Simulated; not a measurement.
# Charge state +1 of Mg_Ga in GaN (F-43m), part 2 of 2

One charge state (+1) of a substitutional impurity in GaN (F-43m), run in a cell of 54 host atoms with 1 Ga taken out and 1 Mg put in.

Plane-wave PAW DFT, r2SCAN and HSE06; relaxation and single points of a defect supercell at fixed charge in a uniform background.

So far: Starting point; Relaxing the atoms, r2SCAN.

## 3. Single point on the relaxed structure

Level of this step: plane-wave PAW DFT, r2SCAN; single point of a supercell at fixed charge in a uniform background; PAW set soft_1.

This run also reports how far each state near the gap is spread.

qp1.semi/input.yaml

```yaml
crystal:
  checkpoint: "../qp1.relax_smeared.run"
  host: checkpoint
total_charge: 1
basis:
  ecutwfc: 500
  xc_grid: 2
hamiltonian:
  xc: r2scan
  pseudopotentials: { kind: paw, paw: { folder: soft_1 } }
kpoints:
  mp_grid: { grid: [2, 2, 2], shift: [0.5, 0.5, 0.5] }
scf:
  occupations: { method: fermi_dirac, width: 0.01 }
  max_iter: 80
output:
  forces: true
  charged_corrections:
    epsilon: 6.0
    static_epsilon: 10.56
    defect_position: [0.333333, 0.666667, 0.666667]
  eigenvalues: true
  eigenstates: { localisation: true }
checkpoint:
  read: "../qp1.relax_smeared.run"
  write: "../qp1.semi.run"
  compress: false
  write_wavefunctions: false
  write_every: 100000
```

Started as:

```console
$ dft run input.yaml --threads 32 --pin off --max-ram 84787MiB --backend cuda --events-out ev --progress --plain --runs-dir out --max-vram 78GiB
```

Numbers of over 12 decimals in the logs are rounded to 6 here.

The log of the run:

```text
[...]
crystal.checkpoint: the structure is that of <dir>, a `relax` run, at its step 4: its result, under r2scan at a charge of 1 e; 54 atoms read, 0 with a starting moment; crystal.structure_sha256 for this input is
[...]
device memory: the entry about to start is reckoned to put 10.8 GiB on a device that reports 174.2 GiB free (of which the cap on the GPU budget leaves the run 78.0 GiB)
GPU FFT provider: cuFFT
GPU libraries: cuBLAS 13.8.1, cuFFT 12.4.0, cuSOLVER 12.3.2
GPU matrix products: emulated (plane waves: as basis.precision tells), large ones in fixed point in workspaces of 1.00 GiB
Crystal: 54 atoms, lattice volume = 614.353 Å³
Basis set: ecut = 500 eV, 15593 PW (Γ), exchange–correlation on 144×144×144 points (8 copies of the dense FFT grid, shifted against one another)
Bands: 295, of which v1, the nominal top of the filled ones, is band 241 counted from 1 (240 counted from 0)
Symmetry: 1 space group operations
[...]
k-points: 4 of 8 (time reversal used)
[...]
Stability of the state it starts from, as read at its close in the unpolarized treatment: not read negative (Ritz values of 1 − χ₀K, real part plus size of imaginary part, from 1.1 to 1.2, by its mixing steps under no symmetry)
[...]
GPU buffer pool allocated for 373248 grid points (all kernels)
GPU transforms: local potential and band sums: pruned to the plane-wave sphere, on 72×72×72
[...]
SCF iter   1: F=—  HF=-110906.129501 eV  |Δ(HF+E_count)|=         —  Δρ=1.19e-6  dr2=1.06e-8  dr2_τ=8.86e-10  Hψ=2915
[...]
SCF iter   2: F=-110906.129501 eV  HF=-110906.129501 eV  |Δ(HF+E_count)|=   3.23e-9  Δρ=9.32e-7  dr2=6.83e-9  dr2_τ=6.12e-10  Hψ=2177
SCF 1 converged in 2 iterations: F = -110906.129501 eV  dr2 = 6.83e-9
[...]
SCF converged after 2 iterations
Free energy (F): -110906.129501 eV
[...]
Internal energy: -110906.119915 eV  (E = F + TS)
E sigma→0 (E₀):  -110906.124708 eV
Entropy (-TS):   -0.009586 eV (-0.178 meV/atom)
Fermi energy:    9.094096 eV
[...]
--- Forces (eV/Å), atoms counted from 1 ---
  atom   1  Ga    -0.00346899     0.00306630    -0.00099221
  atom   2  N     -0.00257621    -0.00264892     0.00326061
  [... 4 atoms left out ...]
  [... 48 more lines of this table ...]
  max |Σ_I F_I| component: 9.33e-3 eV/Å
--- Charged-cell corrections in eV (Makov–Payne, q = +1.000 e, ε = 6.000 of the electrons, 10.560 with the ions) ---
[...]
E_corr1          = +0.407697  (monopole, q²α_M/2εL)
  F Makov-Payne    = n/a  (the rows are of the electrons' constant alone; dft place-levels tells what screens the charge)
[...]
--- Band table (eV) ---
[...]
```

Elapsed: 2.1 s, on 1 × NVIDIA GB200 with 32 threads of Arm Neoverse V2, shared host; peak memory 1.6 GiB.

From eigenstates.tsv, first k-point; energies on the run's zero. The participation number counts the atoms that a state is spread over, of 54; bands count from 0.

```csv
spin,band,energy (eV),occupation,participation,largest share on,share
both,234,8.523,2.00,31.3,N18,0.05
both,235,8.627,2.00,26.7,N28,0.06
both,236,8.627,2.00,26.7,N16,0.08
both,237,8.730,2.00,7.2,N36,0.33
both,238,8.842,2.00,23.0,N18,0.12
both,239,8.842,2.00,23.0,N30,0.13
both,240,9.249,0.00,30.4,N18,0.08
both,241,9.250,0.00,30.4,N30,0.08
both,242,12.213,0.00,52.8,N2,0.02
both,243,13.960,0.00,52.8,Ga37,0.03
both,244,14.040,0.00,50.0,Ga11,0.03
```

## 4. Single point on the relaxed structure, HSE06

Exact exchange opens the gap and lessens the self-interaction that spreads bound carriers; this run is a single point, since a relaxation would cost many times more. This run also reports how far each state near the gap is spread.

qp1.hybm/input.yaml, as its differences from qp1.semi/input.yaml of step 3:

```diff
@@ -5,6 +5,6 @@
 basis:
-  ecutwfc: 500
+  ecutwfc: 420
   xc_grid: 2
 hamiltonian:
-  xc: r2scan
+  xc: hse06
   pseudopotentials: { kind: paw, paw: { folder: soft_1 } }
@@ -24,4 +24,3 @@
 checkpoint:
-  read: "../qp1.relax_smeared.run"
-  write: "../qp1.semi.run"
+  write: "../qp1.hybm.run"
   compress: false
```

The log of the run:

```text
[...]
Crystal: 54 atoms, lattice volume = 614.353 Å³
Basis set: ecut = 420 eV, 12039 PW (Γ), exchange–correlation on 128×128×128 points (8 copies of the dense FFT grid, shifted against one another)
Bands: 295, of which v1, the nominal top of the filled ones, is band 241 counted from 1 (240 counted from 0)
Symmetry: 1 space group operations
[...]
k-points: 4 of 8 (time reversal used)
[...]
SCF iter   1: F=—  HF=-110701.290021 eV  |Δ(HF+E_count)|=         —  Δρ=1.17e-1  dr2=7.04e1  Hψ=3310
[...]
SCF iter   2: F=—  HF=-110683.507587 eV  |Δ(HF+E_count)|=    1.78e1  Δρ=3.87e-2  dr2=5.68e0  Hψ=5723
eigensolver tolerance schedule: the retry pair's looser diagonalisation over-reported the residual by 0.14 of it (diagonalisation noise at 0.16 of the residual, at the tolerance the schedule requests for it); [...]
[...]
SCF 6 converged in 3 iterations: F = -110693.879151 eV  dr2 = 1.20e-10
[...]
hybrid SCF converged: 5 outer / 69 inner (+12 warm-up), last move |dexx| = 1.49e-10 eV, tail = 1.49e-9 eV
Stability not checked: this state was not tested for a lower state beside it, because the functional holds exact exchange (a hybrid, or Hartree-Fock), whose exchange loop this test does not read (fock_operator; see scf.lower_state_search)
Free energy (F): -110693.879151 eV
[...]
Internal energy: -110693.869651 eV  (E = F + TS)
E sigma→0 (E₀):  -110693.874401 eV
Entropy (-TS):   -0.009500 eV (-0.176 meV/atom)
Fermi energy:    8.628480 eV
[...]
--- Forces (eV/Å), atoms counted from 1 ---
  atom   1  Ga    -0.00036168     0.00365749    -0.00112658
  atom   2  N     -0.00916801     0.00621864     0.01240275
  [... 4 atoms left out ...]
  [... 48 more lines of this table ...]
  max |Σ_I F_I| component: 2.04e-5 eV/Å
[...]
E_corr1          = +0.407697  (monopole, q²α_M/2εL)
[...]
--- Band table (eV) ---
[...]
```

The job ended after 33 s (1 × NVIDIA GB200 with 32 threads; peak memory 3.3 GiB; 2.3 min of CPU time).

The column dr2 measures how far the density is from self-consistency, as an energy; F and HF (Harris–Foulkes) agree once it is small.

Under HSE06 at a 2×2×2 shifted mesh the largest force component on this structure is 0.08 eV/Å.

From the caveats of place-levels on the HSE06 run of this state at a 2×2×2 shifted mesh, each cut to its opening words:

- charge +1: how wide its charge is, is not read beside other atoms or cores, and a band state would take no correction
- charge +1: flagged: filled band counts differ across k points

## 5. Results

| Quantity | Value |
| --- | --- |
| charge | +1 |
| total moment | none, the run has no spin polarisation |
| energy over the lowest state of this charge, uncorrected | 0.10 eV |
| energy gained in the first finished relaxation of this state as set up | 1.36 eV, from the randomly displaced start |
| largest displacement from the ideal sites (r2SCAN) | 0.09 Å |
| neighbours of Mg35 (r2SCAN) | N 2.01, N 2.04, N 2.04, N 2.04, Ga 3.17, Ga 3.17, Ga 3.18, Ga 3.18, Ga 3.18, Ga 3.18, Ga 3.18, Ga 3.18, Ga 3.18, Ga 3.18 Å |
| move of Mg35 off its site | 0.00 Å |
| states at the filling edge (r2SCAN, 2×2×2 shifted mesh) | filled in part |
| states at the filling edge (HSE06, 2×2×2 shifted mesh) | filled in part |

**Reading.** At charge +1 the cell relaxes by 1.36 eV from its start (a figure that depends in part on that start) in its first finished relaxation; after the last one (r2SCAN) atoms stand up to 0.09 Å from the ideal sites. place-levels (HSE06) holds charge +1 at 2 μB (lowest) and 0 μB (0.04 eV over the lowest), and puts (+1/0) at -0.13 eV (with band filling) above the valence top, with a gap of 3.00 eV. Another run of this charge, with another spin or start, lies 0.10 eV lower under HSE06 at a 2×2×2 shifted mesh, a margin that sampling or further relaxation can turn. The energy fell by 1.360 eV from the randomly displaced start; against the sites as typed, N18 ends farthest off, by 0.09 Å, once the mean shift is taken out. Under r2SCAN at a 2×2×2 shifted mesh, some levels at the filling edge are filled in part, under a smearing of 0.01 eV. Under r2SCAN at a 2×2×2 shifted mesh, the place-levels run that reads this state adds a band-filling term of -0.20 eV, which it does where it finds carriers beyond a band edge of the host. Under HSE06 at a 2×2×2 shifted mesh, some levels at the filling edge are filled in part, under a smearing of 0.01 eV. Fixed occupations did not converge here, and a width of 0.01 eV did. Keep in mind (r2SCAN results): r2SCAN makes the gap too small and tends to spread out bound carriers.

[Logs are printed without paths, hosts, clocks, repeated set-up lines and the standing remarks that a program may print on its own settings, such as how far it seeks lower states.]

[Hosts, paths, dates, database ids (printed as entryN), source tags and the programs' standing remarks are cut or masked in the printed files.]

[A defect's name tells the site on which it was built; relaxed atoms can leave that site.]

[For some hosts the program warned that the k-mesh of the response run may be too coarse for force constants and the static dielectric constant; such warnings are not shown here.]
